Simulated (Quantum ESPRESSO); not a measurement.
**CsPbBr3 (Pm-3m): potentials for phonons**

Wanted: the same phonon run on CsPbBr3 (Pm-3m) at several levels.

Program: Quantum ESPRESSO 7.5. Level of theory: DFT LDA, scalar-relativistic, plane waves, PseudoDojo norm-conserving pseudopotentials. Results are calculated unless marked as measured.

### 1. The structure

Symmetry: Pm-3m, No. 221, cubic system. The conventional cell has a = 5.870 Å, b = 5.870 Å, c = 5.870 Å, α = 90.00°, β = 90.00°, γ = 90.00°. Nearest to Cs lie 12 Br at 4.15 Å. Pb has 6 Br at 2.94 Å nearest. Nearest to Br lie 2 Pb at 2.94 Å and 4 Cs at 4.15 Å. Farther neighbours and most contacts between anions are not listed.

### 2. A probe with smearing

A cheap run with smearing and empty bands tells whether the crystal has a gap, which decides between fixed occupations and smearing later on.

probe.in reads:

```
&CONTROL
  calculation = 'scf'
  prefix      = 'x'
  outdir      = './tmp'
  pseudo_dir  = './pseudo'
  tprnfor     = .true.
  tstress     = .true.
  verbosity   = 'high'
/
&SYSTEM
  ibrav       = 1
  celldm(1)   = 11.09269235
  nat         = 5
  ntyp        = 3
  ecutwfc     = 56.0
  occupations = 'smearing'
  smearing    = 'gaussian'
  degauss     = 0.01
/
&ELECTRONS
  conv_thr         = 1.0d-07
  mixing_beta      = 0.7
  electron_maxstep = 100
/
ATOMIC_SPECIES
 Cs    132.9055  Cs.upf
 Pb    207.2000  Pb.upf
 Br     79.9040  Br.upf
ATOMIC_POSITIONS crystal
 Cs     0.000000000   0.000000000   0.000000000
 Pb     0.500000000   0.500000000   0.500000000
 Br     0.000000000   0.500000000   0.500000000
 Br     0.500000000   0.000000000   0.500000000
 Br     0.500000000   0.500000000   0.000000000
K_POINTS automatic
 4 4 4 0 0 0
```

Launch:

```console
$ OMP_NUM_THREADS=1 mpirun -n 4 pw.x -nk 4 -in probe.in > probe.out
```

What it wrote:

```text
[banners, grids, parts of the stress and lines that vanish by symmetry left out]
Program PWSCF v.7.5
     bravais-lattice index     =            1
     lattice parameter (alat)  =      11.0927  a.u.
[...]
kinetic-energy cutoff     =      56.0000  Ry
     charge density cutoff     =     224.0000  Ry
     scf convergence threshold =      1.0E-07
[...]
Exchange-correlation= SLA  PW   NOGX NOGC
                           (   1   4   0   0   0   0   0)
[...]
48 Sym. Ops., with inversion, found
[...]
(     0          1          0      )
                  (     0          0          1      )
[...]
(  0.0000000  1.0000000  0.0000000 )
                  (  0.0000000  0.0000000  1.0000000 )
[...]
(     0         -1          0      )
                  (     0          0          1      )
[...]
( -1.0000000  0.0000000  0.0000000 )
                  (  0.0000000  1.0000000  0.0000000 )
[...]
number of k points=    10  Gaussian smearing, width (Ry)=  0.0100
[...]
End of self-consistent calculation
[...]
the Fermi energy is     4.1546 ev
!    total energy              =    -282.54466911 Ry
[...]
convergence has been achieved in   7 iterations
[...]
atom    1 type  1   force =     0.00000000    0.00000000    0.00000000
     atom    2 type  2   force =     0.00000000    0.00000000    0.00000000
     atom    3 type  3   force =     0.00000000    0.00000000    0.00000000
     atom    4 type  3   force =     0.00000000    0.00000000    0.00000000
     atom    5 type  3   force =     0.00000000    0.00000000    0.00000000
[...]
Total force =     0.000000     Total SCF correction =     0.000000
[...]
total   stress  (Ry/bohr**3)                   (kbar)     P=      -10.46
[...]
XML data file, charge density, pseudopotentials, collected wavefunctions

   JOB DONE.
```

Wall time 14 s (4 MPI ranks of Arm Neoverse V2, shared host).

Read from the output:

```
volume per atom   : 40.45 Å³
pressure          : -1.046 GPa
gap on the k-mesh : 1.385 eV
```

A gap of 1.4 eV opens on this mesh, so the crystal is taken as an insulator; the start stands at -1.0 GPa.

### 3. Relaxation

The relaxation runs at a cutoff a fifth above that of the response, since stress converges more slowly with the basis than frequencies do. Forces and stress are brought to rest with tight thresholds.

relax.in reads:

```
&CONTROL
  calculation   = 'vc-relax'
  prefix        = 'x'
  outdir        = './tmp'
  pseudo_dir    = './pseudo'
  tprnfor       = .true.
  tstress       = .true.
  forc_conv_thr = 2.0d-05
  etot_conv_thr = 1.0d-07
  nstep         = 40
/
&SYSTEM
  ibrav       = 1
  celldm(1)   = 11.09269235
  nat         = 5
  ntyp        = 3
  ecutwfc     = 67
  occupations = 'fixed'
  nbnd        = 24
/
&ELECTRONS
  conv_thr         = 1.0d-11
  mixing_beta      = 0.7
  electron_maxstep = 100
/
&IONS
/
&CELL
  press_conv_thr = 0.2
/
ATOMIC_SPECIES
 Cs    132.9055  Cs.upf
 Pb    207.2000  Pb.upf
 Br     79.9040  Br.upf
ATOMIC_POSITIONS crystal
 Cs     0.000000000   0.000000000   0.000000000
 Pb     0.500000000   0.500000000   0.500000000
 Br     0.000000000   0.500000000   0.500000000
 Br     0.500000000   0.000000000   0.500000000
 Br     0.500000000   0.500000000   0.000000000
K_POINTS automatic
 4 4 4 0 0 0
```

Launch:

```console
$ OMP_NUM_THREADS=1 mpirun -n 4 pw.x -nk 4 -in relax.in > relax.out
```

What it wrote:

```text
[banners, grids, parts of the stress and lines that vanish by symmetry left out]
[banner, memory and clock lines left out]
Program PWSCF v.7.5

[...]
kinetic-energy cutoff     =      67.0000  Ry
     charge density cutoff     =     268.0000  Ry
     scf convergence threshold =      1.0E-11
[...]
energy convergence thresh.=      1.0E-07
     force convergence thresh. =      2.0E-05
     press convergence thresh. =      2.0E-01
     Exchange-correlation= SLA  PW   NOGX NOGC
                           (   1   4   0   0   0   0   0)
[...]
48 Sym. Ops., with inversion, found
[...]
number of k points=    10
[...]
End of self-consistent calculation
[...]
highest occupied, lowest unoccupied level (ev):     3.5385    4.9237
!    total energy              =    -282.54473122 Ry
[...]
convergence has been achieved in  10 iterations
[...]
atom    1 type  1   force =     0.00000000    0.00000000    0.00000000
     atom    2 type  2   force =     0.00000000    0.00000000    0.00000000
     atom    3 type  3   force =     0.00000000    0.00000000    0.00000000
     atom    4 type  3   force =     0.00000000    0.00000000    0.00000000
     atom    5 type  3   force =     0.00000000    0.00000000    0.00000000
     Total force =     0.000000     Total SCF correction =     0.000000
[...]
total   stress  (Ry/bohr**3)                   (kbar)     P=      -10.47
[...]
number of bfgs steps    =   0
[...]
CELL_PARAMETERS (alat= 11.09269235)
[...]
ATOMIC_POSITIONS (crystal)
Cs               0.0000000000        0.0000000000        0.0000000000
Pb               0.5000000000        0.5000000000        0.5000000000
Br               0.0000000000        0.5000000000        0.5000000000
Br               0.5000000000        0.0000000000        0.5000000000
[...]
New effective cutoffs (rho, wfc):  268.86   67.23
[...]
End of self-consistent calculation
[...]
highest occupied, lowest unoccupied level (ev):     3.6151    4.9788
!    total energy              =    -282.54522194 Ry
[...]
convergence has been achieved in   7 iterations
[...]
atom    1 type  1   force =     0.00000000    0.00000000    0.00000000
     atom    2 type  2   force =     0.00000000    0.00000000    0.00000000
     atom    3 type  3   force =     0.00000000    0.00000000    0.00000000
     atom    4 type  3   force =     0.00000000    0.00000000    0.00000000
     atom    5 type  3   force =     0.00000000    0.00000000    0.00000000
     Total force =     0.000000     Total SCF correction =     0.000000
[...]
total   stress  (Ry/bohr**3)                   (kbar)     P=       -9.37
[...]
number of bfgs steps    =   1
[...]
WARNING: bfgs curvature condition failed, Theta= 0.897
[...]
CELL_PARAMETERS (alat= 11.09269235)
[...]
ATOMIC_POSITIONS (crystal)
[...]
New effective cutoffs (rho, wfc):  270.30   67.60
[...]
End of self-consistent calculation
[...]
highest occupied, lowest unoccupied level (ev):     3.7313    5.0621
!    total energy              =    -282.54585136 Ry
[...]
convergence has been achieved in   9 iterations
[...]
atom    1 type  1   force =     0.00000000    0.00000000    0.00000000
     atom    2 type  2   force =     0.00000000    0.00000000    0.00000000
     atom    3 type  3   force =     0.00000000    0.00000000    0.00000000
[...]
number of bfgs steps    =   3
[...]
CELL_PARAMETERS (alat= 11.09269235)
[...]
ATOMIC_POSITIONS (crystal)
[...]
New effective cutoffs (rho, wfc):  275.82   68.98
[...]
End of self-consistent calculation
[...]
highest occupied, lowest unoccupied level (ev):     4.1822    5.3819
!    total energy              =    -282.54700459 Ry
[...]
convergence has been achieved in   8 iterations
[...]
Total force =     0.000000     Total SCF correction =     0.000000
[...]
total   stress  (Ry/bohr**3)                   (kbar)     P=       -0.56
[...]
number of bfgs steps    =   4
[...]
CELL_PARAMETERS (alat= 11.09269235)
[...]
ATOMIC_POSITIONS (crystal)
[...]
New effective cutoffs (rho, wfc):  276.24   69.08
[...]
End of self-consistent calculation
[...]
highest occupied, lowest unoccupied level (ev):     4.2173    5.4066
!    total energy              =    -282.54701012 Ry
[...]
convergence has been achieved in   7 iterations
[...]
Total force =     0.000000     Total SCF correction =     0.000000
[...]
total   stress  (Ry/bohr**3)                   (kbar)     P=        0.02
[...]
number of bfgs steps    =   5
[...]
CELL_PARAMETERS (alat= 11.09269235)
[...]
ATOMIC_POSITIONS (crystal)
[...]
New effective cutoffs (rho, wfc):  276.23   69.08
[...]
End of self-consistent calculation
[...]
highest occupied, lowest unoccupied level (ev):     4.2160    5.4057
!    total energy              =    -282.54701013 Ry
[...]
convergence has been achieved in   5 iterations
[...]
atom    3 type  3   force =     0.00000000    0.00000000    0.00000000
     atom    4 type  3   force =     0.00000000    0.00000000    0.00000000
     atom    5 type  3   force =     0.00000000    0.00000000    0.00000000
     Total force =     0.000000     Total SCF correction =     0.000000
[...]
total   stress  (Ry/bohr**3)                   (kbar)     P=       -0.00
[...]
bfgs converged in   7 scf cycles and   6 bfgs steps
[...]
End of BFGS Geometry Optimization
     Final enthalpy           =    -282.5470101313 Ry
     File ./tmp/x.bfgs deleted, as requested
[...]
CELL_PARAMETERS (alat= 11.09269235)
[...]
ATOMIC_POSITIONS (crystal)
[...]
Br               0.5000000000        0.0000000000        0.5000000000
Br               0.5000000000        0.5000000000        0.0000000000
[...]
Final scf calculation at the relaxed structure.
[...]
kinetic-energy cutoff     =      67.0000  Ry
     charge density cutoff     =     268.0000  Ry
     scf convergence threshold =      1.0E-13
[...]
press convergence thresh. =      2.0E-01
     Exchange-correlation= SLA  PW   NOGX NOGC
                           (   1   4   0   0   0   0   0)
[...]
48 Sym. Ops., with inversion, found
[...]
number of k points=    10
[...]
c_bands:  1 eigenvalues not converged
     c_bands:  1 eigenvalues not converged
[...]
End of self-consistent calculation
[...]
highest occupied, lowest unoccupied level (ev):     4.2160    5.4057
!    total energy              =    -282.54700466 Ry
[...]
convergence has been achieved in  11 iterations
[...]
atom    1 type  1   force =     0.00000000    0.00000000    0.00000000
     atom    2 type  2   force =     0.00000000    0.00000000    0.00000000
     atom    3 type  3   force =     0.00000000    0.00000000    0.00000000
     atom    4 type  3   force =     0.00000000    0.00000000    0.00000000
     atom    5 type  3   force =     0.00000000    0.00000000    0.00000000
     Total force =     0.000000     Total SCF correction =     0.000000
[...]
total   stress  (Ry/bohr**3)                   (kbar)     P=       -0.00
[...]
XML data file, charge density, pseudopotentials, collected wavefunctions
```

Elapsed: 1.9 min, on 4 MPI ranks; 7.6 min of CPU time.

Relaxation path:

```csv
step,energy less that of the first step (eV),largest force (eV/Å),pressure (GPa),volume (Å³)
1,0.0000,0.0000,-1.05,202.26
2,-0.0067,0.0000,-0.94,201.18
3,-0.0152,0.0000,-0.77,199.57
4,-0.0247,0.0000,-0.50,197.18
5,-0.0309,0.0000,-0.06,193.61
6,-0.0310,0.0000,0.00,193.17
7,-0.0310,0.0000,0.00,193.19
8,-0.0309,0.0000,0.00,193.19
```

| conventional cell, symmetrised | before | after | change |
| --- | --- | --- | --- |
| a (Å) | 5.870 | 5.781 | -1.5 % |
| b (Å) | 5.870 | 5.781 | -1.5 % |
| c (Å) | 5.870 | 5.781 | -1.5 % |
| volume (Å³/atom) | 40.45 | 38.64 | -4.5 % |

The relaxed structure:

```xyz
5
Lattice="5.7808 0.0000 0.0000 0.0000 5.7808 0.0000 0.0000 0.0000 5.7808" Properties=species:S:1:pos:R:3 pbc="T T T"
Cs    0.0000    0.0000    0.0000
Pb    2.8904    2.8904    2.8904
Br    0.0000    2.8904    2.8904
Br    2.8904    0.0000    2.8904
Br    2.8904    2.8904    0.0000
```

The last row of the table of steps is pw.x's closing run on a basis chosen anew for the final cell, so its energy can jump.

Read from the output:

* volume per atom: 38.64 Å³
* pressure: 0 GPa
* gap on the k-mesh: 1.190 eV

The volume changes by -4.5 % from the cell with which this run began.

### 4. Ground state

Perturbation theory inherits every error of the wavefunctions, so the threshold is set near the limit of the arithmetic. With a gap, occupations are fixed, which also allows the response to an electric field.

scf.in reads:

```
&CONTROL
  calculation = 'scf'
  prefix      = 'x'
  outdir      = './tmp'
  pseudo_dir  = './pseudo'
  tprnfor     = .true.
  tstress     = .true.
/
&SYSTEM
  ibrav       = 1
  celldm(1)   = 10.92422132
  nat         = 5
  ntyp        = 3
  ecutwfc     = 56.0
  occupations = 'fixed'
  nbnd        = 24
/
&ELECTRONS
  conv_thr         = 1.0d-12
  mixing_beta      = 0.7
  electron_maxstep = 100
/
ATOMIC_SPECIES
 Cs    132.9055  Cs.upf
 Pb    207.2000  Pb.upf
 Br     79.9040  Br.upf
ATOMIC_POSITIONS crystal
 Cs     0.000000000   0.000000000   0.000000000
 Pb     0.500000000   0.500000000   0.500000000
 Br     0.000000000   0.500000000   0.500000000
 Br     0.500000000   0.000000000   0.500000000
 Br     0.500000000   0.500000000   0.000000000
K_POINTS automatic
 4 4 4 0 0 0
```

Launch:

```console
$ OMP_NUM_THREADS=1 mpirun -n 4 pw.x -nk 4 -in scf.in > scf.out
```

What it wrote:

```text
[banners, grids, parts of the stress and lines that vanish by symmetry left out]
[banner, memory and clock lines left out]
Program PWSCF v.7.5

[...]
kinetic-energy cutoff     =      56.0000  Ry
     charge density cutoff     =     224.0000  Ry
     scf convergence threshold =      1.0E-12
[...]
Exchange-correlation= SLA  PW   NOGX NOGC
                           (   1   4   0   0   0   0   0)
[...]
48 Sym. Ops., with inversion, found
[...]
number of k points=    10
[...]
End of self-consistent calculation
[...]
highest occupied, lowest unoccupied level (ev):     4.2160    5.4057
!    total energy              =    -282.54694251 Ry
[...]
convergence has been achieved in  13 iterations
[...]
atom    1 type  1   force =     0.00000000    0.00000000    0.00000000
     atom    2 type  2   force =     0.00000000    0.00000000    0.00000000
     atom    3 type  3   force =     0.00000000    0.00000000    0.00000000
     atom    4 type  3   force =     0.00000000    0.00000000    0.00000000
     atom    5 type  3   force =     0.00000000    0.00000000    0.00000000
     Total force =     0.000000     Total SCF correction =     0.000000
[...]
total   stress  (Ry/bohr**3)                   (kbar)     P=       -0.00
[...]
XML data file, charge density, pseudopotentials, collected wavefunctions
```

The job ended after 20 s (4 MPI ranks; 78 s of CPU time).

The cell stands at 0 GPa, close enough for phonons.

(Part 1 of 3 ends here.)

[Host names and launcher messages were left out of these logs when they were recorded.]

[Logs are printed without paths, hosts, clocks, repeated set-up lines and the standing remarks that a program may print on its own settings, such as how far it seeks lower states.]

[Hosts, paths, dates, database ids (printed as entryN), source tags and the programs' standing remarks are cut or masked in the printed files.]
